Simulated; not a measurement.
# Surface bands of Ni(111), 11 layers

Aim: the slab bands of Ni(111), 11 layers, with their weight on the outer layers.

Program: an electronic-structure code. Level of theory: plane-wave DFT, r2SCAN, built-in PAW. Results are calculated unless marked as measured.

**What experiment says.**

“Anisotropic work function of elemental crystals” (2019, arxiv:1902.07811) quotes from earlier work for Ni (clean (111) face, a compiled value): work function (clean (111) face, a compiled value) 5.36 eV.

## Step 1: Set-up

The cell holds 11 atoms: 11 Ni. Its edges and angles: a = 2.489 Å, b = 2.489 Å, c = 38.323 Å, α = 90.0°, β = 90.0°, γ = 60.0°. Vacuum lies along c.

## Step 2: Relaxing the slab

The structure is relaxed first, because levels and dipoles at a surface follow the positions of the outer atoms.

Contents of input.yaml:

```yaml
crystal:
  lattice:
    - [2.4890158698, 0.0, 0.0]
    - [1.2445079349, 2.1555509736, 0.0]
    - [0.0, 0.0, 38.3227294755]
  atoms:
    - { symbol: Ni, position: [0.6666666667, 0.6666666667, 0.2348475728], spin: 0.7 }
    - { symbol: Ni, position: [0.0, 0.0, 0.2878780582], spin: 0.7 }
    - { symbol: Ni, position: [0.3333333333, 0.3333333333, 0.3409085437], spin: 0.7 }
    - { symbol: Ni, position: [0.6666666667, 0.6666666667, 0.3939390291], spin: 0.7 }
    - { symbol: Ni, position: [0.0, 0.0, 0.4469695146], spin: 0.7 }
    - { symbol: Ni, position: [0.3333333333, 0.3333333333, 0.5], spin: 0.7 }
    - { symbol: Ni, position: [0.6666666667, 0.6666666667, 0.5530304854], spin: 0.7 }
    - { symbol: Ni, position: [0.0, 0.0, 0.6060609709], spin: 0.7 }
    - { symbol: Ni, position: [0.3333333333, 0.3333333333, 0.6590914563], spin: 0.7 }
    - { symbol: Ni, position: [0.6666666667, 0.6666666667, 0.7121219418], spin: 0.7 }
    - { symbol: Ni, position: [0.0, 0.0, 0.7651524272], spin: 0.7 }
magnetization:
  spin_polarized: true
kpoints:
  mp_grid: { grid: [18, 18, 1] }
hamiltonian:
  xc: r2scan
scf:
  occupations: { method: fermi_dirac, width: 0.1 }
  convergence: { dr2_threshold: 1.0e-08 }
efield:
  axis: 3
  dipole_correction: true
  ramp_position: 0.97
  ramp_width: 0.06
relax:
  f_tol: 0.01
  max_steps: 60
  constraints: [{ sites: [3, 4, 5, 6, 7] }]
output:
  write_potential: true
  write_density: true
  volumetric_format: npy
```

On the command line:

```sh
$ dft run input.yaml --threads 4 --pin off --max-ram 12288MiB --backend cpu --events-out ev --progress --plain --runs-dir out
```

Numbers of over 12 decimals in the logs are rounded to 6 here.

The log of the run:

```text
Engine: dft, aarch64-unknown-linux-gnu
Pseudopotentials: kind: paw
Pseudopotential: Ni, paw, valence charge 18, recommended cutoff 500 eV (meta_gga), Ni.paw
Functional definition: r2SCAN
  parameter k0 = 0.174
  parameter k1 = 0.065
  parameter a1 = 4.9479
  exchange = r2scan_x(k0 = k0, k1 = k1, a1 = a1)
  correlation = r2scan_c
Crystal: 11 atoms, lattice volume = 205.609 Å³
Basis set: ecut = 500 eV, 5269 PW (Γ), exchange–correlation on 80×80×1152 points (64 copies of the dense FFT grid, shifted against one another)
Bands: 124, of which v1, the nominal top of the filled ones, is band 99 counted from 1 (98 counted from 0)
Symmetry: 6 space group operations
k-points: 37 of 324 (time reversal used)
Non-local potential: Ni, projectors of the file, l = 0: 3, l = 1: 2, l = 2: 3, l = 3: 1
PAW form: soft (Blöchl's): semilocal exchange-correlation on the pseudo side does not see the compensation charge
PAW frozen core: Ni, regenerated for the run's functional (the file was generated under x = pbe(κ = 0.804, μ = 0.219515), c = pbe(β = 0.066725))
PAW one-centre angular grid: Ni, 590 points (default); XC on 160 Gauss nodes
Initial density: superposition of atomic densities (neutral atoms: chi_scale 0, normalization atom)
Starting moments: Σ|m| = 7.7 μB on 11 of 11 sites
Initial wavefunctions: pseudopotential atomic-orbital guess
Functional: x = r2scan, c = r2scan; τ floored in thin density (d = 2e-4 eV/Å³)
SCF iter   1: F=—  HF=-64285.060772 eV  |F-HF|=—  |Δ(HF+E_count)|=         —  Δρ=4.42e-2 (↑1.71e-2 ↓4.42e-2)  dr2=6.40e0  dr2_τ=5.81e-2  dr2_m=1.44e0  M=8.701 μB ∫|m|=9.284 μB  β_m=1.00  ethr=3.10e-3  p=0.000 e·Å  D=3.51e-13 V/Å  ΔV_dip=-0.00 eV  dr2_dipole=5.71e-9  V_vac-E_F(+/−)=7.76/7.76 eV  ⟨swp⟩=7.2  Hψ=38383  notcnv=0  defer=380
Mixer restart at iter 1: flushing history
efield: sawtooth ramp at fractional position 0.9700 (set: `efield.ramp_position`, or a place that a band, a saddle search or an elastic batch's reference lends), width 0.0600; the density the first Hamiltonian is built on has a dipole p = 0.000 e·Å; the dipole correction subtracts the counter field D = 3.51e-13 V/Å, which shifts the + side's vacuum level by -0.00 eV against the − side's; the planar-averaged density in the ramp window peaks in size at 3.0e-6 e/Å³
preconditioner: auto → LDOS  [metal: Δε(μ)=0.002 eV  Ē_g=8.381 eV  σ=0.100 eV  W_gap=0.00  n_scr=32 (ndim 8)  ℏωp=27.2 eV  f_vac=0.392  D(μ)=18.77/eV (n_scr^D=258)]
spin=Collinear: LDOS preconditioning applied to the charge; magnetization (m = ρ↑ − ρ↓) channel mixes plain (no charge-response kernel on spin).
SCF iter   2: F=—  HF=-64286.984464 eV  |F-HF|=—  |Δ(HF+E_count)|=    1.92e0  Δρ=1.71e-2 (↑1.71e-2 ↓1.24e-2)  dr2=1.02e0  dr2_τ=7.14e-3  dr2_m=4.47e-2  M=8.504 μB ∫|m|=9.675 μB  β_m=1.00  ethr=3.10e-3  p=0.000 e·Å  D=1.11e-4 V/Å  ΔV_dip=-0.00 eV  dr2_dipole=1.86e-4  V_vac-E_F(+/−)=6.76/6.76 eV  ⟨swp⟩=2.7  Hψ=14128  notcnv=0  defer=672  κ⁻¹=1.0e0(r=1)
SCF iter   3: F=—  HF=-64291.025976 eV  |F-HF|=—  |Δ(HF+E_count)|=    4.04e0  Δρ=1.02e-2 (↑1.02e-2 ↓9.35e-3)  dr2=5.00e-1  dr2_τ=2.92e-3  dr2_m=1.36e-2  M=8.501 μB ∫|m|=9.914 μB  β_m=1.00  ethr=5.16e-4  p=0.000 e·Å  D=6.54e-5 V/Å  ΔV_dip=-0.00 eV  dr2_dipole=3.37e-5  V_vac-E_F(+/−)=6.35/6.35 eV  ⟨swp⟩=2.8  Hψ=15244  notcnv=0  defer=668  κ⁻¹=1.9e-2(r=2)
SCF iter   4: F=—  HF=-64295.863418 eV  |F-HF|=—  |Δ(HF+E_count)|=    4.84e0  Δρ=4.65e-3 (↑4.36e-3 ↓4.65e-3)  dr2=8.48e-2  dr2_τ=1.01e-3  dr2_m=1.70e-3  M=8.483 μB ∫|m|=10.302 μB  β_m=1.00  ethr=2.52e-4  p=0.000 e·Å  D=1.76e-6 V/Å  ΔV_dip=-0.00 eV  dr2_dipole=7.50e-7  V_vac-E_F(+/−)=5.52/5.52 eV  ⟨swp⟩=3.1  Hψ=19405  notcnv=0  defer=671  κ⁻¹=5.1e-3(r=3)
SCF iter   5: F=—  HF=-64296.684362 eV  |F-HF|=—  |Δ(HF+E_count)|=         —  Δρ=3.60e-3 (↑3.60e-3 ↓3.47e-3)  dr2=7.48e-2  dr2_τ=2.36e-4  dr2_m=3.05e-4  M=8.480 μB ∫|m|=10.416 μB  β_m=1.00  ethr=4.28e-5  p=-0.000 e·Å  D=-7.92e-7 V/Å  ΔV_dip=0.00 eV  dr2_dipole=6.56e-6  V_vac-E_F(+/−)=5.26/5.26 eV  ⟨swp⟩=2.4  Hψ=18118  notcnv=0  defer=690  κ⁻¹=5.1e-3(r=3)
SCF iter   6: F=—  HF=-64296.866153 eV  |F-HF|=—  |Δ(HF+E_count)|=   1.82e-1  Δρ=3.48e-3 (↑1.73e-3 ↓3.48e-3)  dr2=4.11e-2  dr2_τ=1.64e-4  dr2_m=6.24e-3  M=8.353 μB ∫|m|=10.364 μB  β_m=1.00  ethr=3.78e-5  p=0.000 e·Å  D=7.18e-6 V/Å  ΔV_dip=-0.00 eV  dr2_dipole=1.01e-5  V_vac-E_F(+/−)=5.03/5.03 eV  ⟨swp⟩=2.7  Hψ=19215  notcnv=0  defer=704  κ⁻¹=1.6e-3(r=4)
SCF iter   7: F=—  HF=-64296.835396 eV  |F-HF|=—  |Δ(HF+E_count)|=   3.08e-2  Δρ=2.87e-3 (↑1.53e-3 ↓2.87e-3)  dr2=3.75e-2  dr2_τ=1.19e-4  dr2_m=3.99e-3  M=8.313 μB ∫|m|=10.334 μB  β_m=1.00  ethr=2.08e-5  p=0.000 e·Å  D=1.09e-5 V/Å  ΔV_dip=-0.00 eV  dr2_dipole=8.22e-6  V_vac-E_F(+/−)=4.96/4.96 eV  ⟨swp⟩=2.0  Hψ=11271  notcnv=0  defer=697  κ⁻¹=1.1e-4(r=5)
SCF iter   8: F=—  HF=-64296.761982 eV  |F-HF|=—  |Δ(HF+E_count)|=   7.34e-2  Δρ=2.14e-3 (↑1.89e-3 ↓2.14e-3)  dr2=2.41e-2  dr2_τ=1.08e-4  dr2_m=2.98e-3  M=8.278 μB ∫|m|=10.308 μB  β_m=1.00  ethr=1.90e-5  p=0.000 e·Å  D=5.81e-6 V/Å  ΔV_dip=-0.00 eV  dr2_dipole=4.97e-6  V_vac-E_F(+/−)=4.86/4.86 eV  ⟨swp⟩=2.2  Hψ=13277  notcnv=0  defer=700  κ⁻¹=5.4e-5(r=6)
SCF iter   9: F=—  HF=-64296.872121 eV  |F-HF|=—  |Δ(HF+E_count)|=   1.10e-1  Δρ=9.63e-4 (↑9.63e-4 ↓7.87e-4)  dr2=2.53e-3  dr2_τ=1.25e-5  dr2_m=3.94e-4  M=8.376 μB ∫|m|=10.299 μB  β_m=1.00  ethr=1.22e-5  p=-0.000 e·Å  D=-1.58e-5 V/Å  ΔV_dip=0.00 eV  dr2_dipole=2.96e-7  V_vac-E_F(+/−)=4.92/4.92 eV  ⟨swp⟩=2.5  Hψ=17807  notcnv=0  defer=704  κ⁻¹=7.2e-6(r=7)
SCF iter  10: F=—  HF=-64296.873153 eV  |F-HF|=—  |Δ(HF+E_count)|=   1.03e-3  Δρ=6.29e-4 (↑2.51e-4 ↓6.29e-4)  dr2=5.02e-4  dr2_τ=4.25e-6  dr2_m=1.15e-4  M=8.377 μB ∫|m|=10.305 μB  β_m=1.00  ethr=1.28e-6  p=-0.000 e·Å  D=-1.41e-5 V/Å  ΔV_dip=0.00 eV  dr2_dipole=2.63e-8  V_vac-E_F(+/−)=4.86/4.86 eV  ⟨swp⟩=3.2  Hψ=19476  notcnv=0  defer=704  κ⁻¹=5.0e-6(r=8)
SCF iter  11: F=—  HF=-64296.874290 eV  |F-HF|=—  |Δ(HF+E_count)|=   1.14e-3  Δρ=4.53e-4 (↑2.52e-4 ↓4.53e-4)  dr2=4.24e-4  dr2_τ=2.34e-6  dr2_m=2.44e-5  M=8.390 μB ∫|m|=10.322 μB  β_m=1.00  ethr=2.54e-7  p=-0.000 e·Å  D=-8.10e-6 V/Å  ΔV_dip=0.00 eV  dr2_dipole=1.54e-8  V_vac-E_F(+/−)=4.87/4.86 eV  ⟨swp⟩=2.2  Hψ=15176  notcnv=0  defer=704  κ⁻¹=5.1e-5(r=8)
SCF iter  12: F=—  HF=-64296.875321 eV  |F-HF|=—  |Δ(HF+E_count)|=   1.03e-3  Δρ=3.23e-4 (↑2.98e-4 ↓3.23e-4)  dr2=2.60e-4  dr2_τ=1.51e-6  dr2_m=2.19e-5  M=8.405 μB ∫|m|=10.341 μB  β_m=1.00  ethr=2.14e-7  p=-0.000 e·Å  D=-2.75e-6 V/Å  ΔV_dip=0.00 eV  dr2_dipole=5.44e-8  V_vac-E_F(+/−)=4.85/4.85 eV  ⟨swp⟩=2.0  Hψ=14382  notcnv=0  defer=705  κ⁻¹=2.5e-5(r=8)
[...]
SCF iter  10: F=-64296.920634 eV  HF=-64296.920634 eV  |F-HF|=1.31e-10  |Δ(HF+E_count)|=  4.37e-11  Δρ=7.51e-7 (↑8.94e-8 ↓7.51e-7)  dr2=6.02e-10  dr2_τ=4.61e-12  dr2_m=3.03e-10  M=8.349 μB ∫|m|=10.258 μB  β_m=1.00  ethr=1.00e-12  p=-0.000 e·Å  D=-2.31e-7 V/Å  ΔV_dip=0.00 eV  dr2_dipole=1.03e-11  V_vac-E_F(+/−)=4.84/4.84 eV  ⟨swp⟩=1.8  Hψ=10836  notcnv=0  κ⁻¹=8.0e-6(r=7)
SCF iter  11: F=-64296.920634 eV  HF=-64296.920634 eV  |F-HF|=5.82e-10  |Δ(HF+E_count)|=  4.00e-10  Δρ=7.41e-7 (↑9.98e-8 ↓7.41e-7)  dr2=6.24e-10  dr2_τ=4.21e-12  dr2_m=2.77e-10  M=8.349 μB ∫|m|=10.258 μB  β_m=1.00  ethr=1.00e-12  p=0.000 e·Å  D=7.06e-8 V/Å  ΔV_dip=-0.00 eV  dr2_dipole=2.68e-12  V_vac-E_F(+/−)=4.84/4.84 eV  ⟨swp⟩=1.8  Hψ=10517  notcnv=0  κ⁻¹=1.0e-6(r=8)
SCF iter  12: F=-64296.920634 eV  HF=-64296.920634 eV  |F-HF|=8.59e-10  |Δ(HF+E_count)|=   3.41e-9  Δρ=5.25e-7 (↑2.52e-7 ↓5.25e-7)  dr2=9.23e-10  dr2_τ=1.62e-12  dr2_m=8.32e-11  M=8.349 μB ∫|m|=10.258 μB  β_m=1.00  ethr=1.00e-12  p=-0.000 e·Å  D=-1.97e-7 V/Å  ΔV_dip=0.00 eV  dr2_dipole=9.41e-15  V_vac-E_F(+/−)=4.84/4.84 eV  ⟨swp⟩=2.6  Hψ=17446  notcnv=0  κ⁻¹=1.2e-6(r=8)
SCF iter  13: F=-64296.920634 eV  HF=-64296.920634 eV  |F-HF|=5.75e-10  |Δ(HF+E_count)|=  3.06e-10  Δρ=2.56e-7 (↑1.05e-7 ↓2.56e-7)  dr2=3.37e-10  dr2_τ=4.45e-13  dr2_m=4.07e-11  M=8.349 μB ∫|m|=10.258 μB  β_m=1.00  ethr=1.00e-12  p=0.000 e·Å  D=2.09e-7 V/Å  ΔV_dip=-0.00 eV  dr2_dipole=4.57e-12  V_vac-E_F(+/−)=4.84/4.84 eV  ⟨swp⟩=2.4  Hψ=17387  notcnv=0  κ⁻¹=7.6e-6(r=8)
SCF iter  14: F=-64296.920634 eV  HF=-64296.920634 eV  |F-HF|=8.69e-9  |Δ(HF+E_count)|=  4.15e-10  Δρ=4.94e-7 (↑1.53e-7 ↓4.94e-7)  dr2=8.86e-9  dr2_τ=1.72e-12  dr2_m=8.29e-11  M=8.349 μB ∫|m|=10.258 μB  β_m=1.00  ethr=1.00e-12  p=-0.000 e·Å  D=-1.10e-6 V/Å  ΔV_dip=0.00 eV  dr2_dipole=1.36e-10  V_vac-E_F(+/−)=4.84/4.84 eV  ⟨swp⟩=2.2  Hψ=13959  notcnv=0  κ⁻¹=3.0e-5(r=8)
SCF iter  15: F=-64296.920634 eV  HF=-64296.920634 eV  |F-HF|=8.02e-8  |Δ(HF+E_count)|=   1.11e-9  Δρ=6.53e-7 (↑4.03e-7 ↓6.53e-7)  dr2=8.21e-8  dr2_τ=5.56e-12  dr2_m=3.32e-10  M=8.349 μB ∫|m|=10.258 μB  ethr=1.00e-12  p=-0.000 e·Å  D=-6.81e-7 V/Å  ΔV_dip=0.00 eV  dr2_dipole=1.40e-10  V_vac-E_F(+/−)=4.84/4.84 eV  ⟨swp⟩=2.2  Hψ=11812  notcnv=0
Mixer restart at iter 15: flushing history
iter 16 has the input of iteration 3 again, and its energy change is against the last iteration that had it
SCF iter  16: F=-64296.920634 eV  HF=-64296.920634 eV  |F-HF|=4.00e-10  |Δ(HF+E_count)|=    0.00e0  Δρ=1.35e-6 (↑4.51e-7 ↓1.35e-6)  dr2=5.17e-9  dr2_τ=1.22e-11  dr2_m=5.57e-10  M=8.349 μB ∫|m|=10.258 μB  ethr=1.00e-12  p=-0.000 e·Å  D=-1.96e-9 V/Å  ΔV_dip=0.00 eV  dr2_dipole=1.53e-13  V_vac-E_F(+/−)=4.84/4.84 eV  ⟨swp⟩=9.0  Hψ=77417  notcnv=0
SCF 5 converged in 16 iterations: F = -64296.920634 eV  dr2 = 5.17e-9
NSCF: frozen V_eff on 37 k-points
the band table was solved once a step of the walk had ended and its energy, with any forces and stress, was formed, with the checks that follow a solve (28108 applications of the Hamiltonian). They found nothing against the state; the energy, forces and stress were not computed again (output.eigenvalues in the input reference)
WARN: The output density's exchange-correlation potential varies sharply where the density is thin. Do not read a vacuum level from v_tot or v_xc, or from such a field of the output density. On a cell that repeats whose density bears no net charge and no dipole along the vacuum's axis use v_es (v_loc + v_h of the components); under efield.dipole_correction with no amplitude use v_es + v_field, which holds any externa [...]
SCF converged after 16 iterations
Stability not checked: this state was not tested for a lower state beside it, because the mixer in use, unlike msr1, does not test its closes by its own steps (another_mixer; see scf.mixing.algorithm and scf.lower_state_search)
Magnetization: 8.3486 μB (103.1743 up, 94.8257 down)
Absolute magnetization: 10.2696 μB (∫|ρ↑−ρ↓|, with the PAW one-centre terms)
Spin contamination: 0.2644 ħ² per cell (⟨S²⟩ above its minimum at these occupations)
Per-site moments (μB) at R_I (Å): [(0.872007, 1.005315), (0.851350, 1.005315), (0.800881, 1.013270), (0.806986, 1.013979), (0.812547, 1.026719), (0.816055, 1.026719), (0.812547, 1.026719), (0.806986, 1.013979), (0.800881, 1.013270), (0.851350, 1.005315), (0.872007, 1.005315)]
Free energy (F): -64296.920634 eV
Harris-Foulkes:  -64296.920634 eV  (|F-HF|=4.00e-10)
Internal energy: -64296.476576 eV  (E = F + TS)
E sigma→0 (E₀):  -64296.698605 eV
Entropy (-TS):   -0.444059 eV (-40.369 meV/atom)
Fermi energy:    8.559389 eV
Dipole field:    D = 0.000001 V/Å  (p = 0.000001 e·Å, saw-weighted, corrected)
Work function:   Φ+ = 4.8419 eV   Φ− = 4.8419 eV
Levels:          The Fermi level and band energies are counted from a zero that moves with the ramp; work functions are not
--- Per-component energies (eV) ---
  E_band       = -5304.328724
  E_kinetic    = 3096.741653
  E_local      = -798456.766408  (includes V_loc(G=0)·N_el)
  E_nonlocal   = 7047.916682
  E_hartree    = 395181.798403
  E_xc         = -862.840005
  E_vxc        = -1281.231063  (∫ρ·V_xc dr)
  E_paw        = -18088.809175  (= ΣΔE_a)
  E_vpaw       = -6169.784881  (= ΣTr[D̂ρ^β])
  E_aug_tail   = 0.002534  (compensation charges beyond the density's cutoff)
  E_vtau       = 95.211763  (kinetic-family band-sum trace: ∫τ·v_τ [+ j·A + Jᵃ·Aᵃ] dr)
  E_efield     = 0.000000  (sawtooth field / dipole correction)
  E_vefield    = -0.000000  (∫n·V_field dr)
  E_ewald      = 347788.780494
  E_core_change = -3.300754  (= ΣΔE_core)
  E_smearing   = -0.444059  (= −TS)
  E_closure    = 0.000000  (closes the sum)
  Σ components = -64296.920634   (vs F -64296.920634, Δ=0.00e0)
--- Forces (eV/Å), atoms counted from 1 ---
  atom   1  Ni    -0.00000000     0.00000000     0.00099847
  atom   2  Ni     0.00000000    -0.00000000     0.00019022
  atom   3  Ni    -0.00000000    -0.00000000    -0.00117735
  atom   4  Ni     0.00000000     0.00000000     0.22059211
  atom   5  Ni     0.00000000    -0.00000000     0.01794190
  atom   6  Ni    -0.00000000    -0.00000000    -0.00000003
  atom   7  Ni    -0.00000000     0.00000000    -0.01794190
  atom   8  Ni    -0.00000000    -0.00000000    -0.22059199
  atom   9  Ni     0.00000000     0.00000000     0.00117739
  atom  10  Ni     0.00000000     0.00000000    -0.00019025
  atom  11  Ni     0.00000000     0.00000000    -0.00099836
  max |Σ_I F_I| component: 2.08e-7 eV/Å
--- Band table (eV; the first three rows and the last of 74) ---
  k-point 0 ↑: bands = [... 95 lower, 6.8650, 6.9499, 6.9499, 7.1012, 7.1012, 7.2381, 7.2381, 7.3348, ... 21 higher]
  k-point 1 ↑: bands = [... 95 lower, 6.9014, 6.9056, 6.9716, 7.0385, 7.1000, 7.1096, 7.1276, 7.2420, ... 21 higher]
  k-point 2 ↑: bands = [... 95 lower, 6.8657, 6.8910, 6.9401, 7.0157, 7.0208, 7.1307, 7.2522, 7.2770, ... 21 higher]
  k-point 36 ↓: bands = [... 95 lower, 8.8228, 8.8612, 8.9548, 8.9548, 13.5609, 13.5609, 13.5809, 13.5809, ... 21 higher]
--- Relaxed structure (4 steps of the walk, 4 accepted, 0 SCFs on fresh bases) ---
  F+E_penalty+E_count = -64296.92063446 eV   max|allowed force component| = 1.175e-3 eV/Å
  atoms:
    - { symbol: Ni, position: [0.666667, 0.666667, 0.238550] }
    - { symbol: Ni, position: [4.018063783122317e-18, 0, 0.289914] }
    - { symbol: Ni, position: [0.333333, 0.333333, 0.341899] }
    - { symbol: Ni, position: [0.666667, 0.666667, 0.3939390291] }
    - { symbol: Ni, position: [0.0, 0.0, 0.4469695146] }
    - { symbol: Ni, position: [0.333333, 0.333333, 0.500000] }
    - { symbol: Ni, position: [0.666667, 0.666667, 0.553030] }
    - { symbol: Ni, position: [0.0, 0.0, 0.6060609709] }
    - { symbol: Ni, position: [0.333333, 0.333333, 0.658101] }
    - { symbol: Ni, position: [0.666667, 0.666667, 0.710086] }
    - { symbol: Ni, position: [-7.308812381334244e-18, 0, 0.761450] }
```

Elapsed: 22 min, on 4 threads of Arm Neoverse V1, shared host; peak memory 3.2 GiB.

The steps of the relaxation:

| step | energy less that of the first step (eV) | largest force component (eV/Å) |
| --- | --- | --- |
| 1 | 0.0000 | 0.3580 |
| 2 | -0.0290 | 0.2171 |
| 3 | -0.0431 | 0.0183 |
| 4 | -0.0432 | 0.0012 |

Forces are held to the 6 operations that the run works with; a distortion that breaks them can't arise in this run.

The atoms that moved most (Å):

| atom | dx | dy | dz | length |
| --- | --- | --- | --- | --- |
| Ni1 | 0.000 | 0.000 | 0.142 | 0.142 |
| Ni11 | 0.000 | 0.000 | -0.142 | 0.142 |
| Ni2 | 0.000 | 0.000 | 0.078 | 0.078 |
| Ni10 | 0.000 | 0.000 | -0.078 | 0.078 |
| Ni3 | 0.000 | 0.000 | 0.038 | 0.038 |
| Ni9 | 0.000 | 0.000 | -0.038 | 0.038 |

This step gave:

* energy at zero smearing: -64296.6986 eV
* total moment: 8.349 μB
* work function, upper face: 4.842 eV

Site moment by atom:

| atom | site moment (μB) |
| --- | --- |
| Ni1 | 0.872 |
| Ni2 | 0.851 |
| Ni3 | 0.801 |
| Ni4 | 0.807 |
| Ni5 | 0.813 |
| Ni6 | 0.816 |
| Ni7 | 0.813 |
| Ni8 | 0.807 |
| Ni9 | 0.801 |
| Ni10 | 0.851 |
| Ni11 | 0.872 |

The relaxation took 4 steps and lowered the energy by 0.043 eV; the largest force on the free atoms ends at 0.0012 eV/Å.

The work function of the upper face is 4.84 eV.

(Continued in part 2 of 2.)

[Logs are printed without paths, hosts, clocks, repeated set-up lines and the standing remarks that a program may print on its own settings, such as how far it seeks lower states.]

[Hosts, paths, dates, database ids (printed as entryN), source tags and the programs' standing remarks are cut or masked in the printed files.]

[Maps of the electrostatic potential energy from the program leave out the sawtooth potential of an applied field or a dipole correction, so their vacuum need not be flat; planar profiles and work functions include it.]
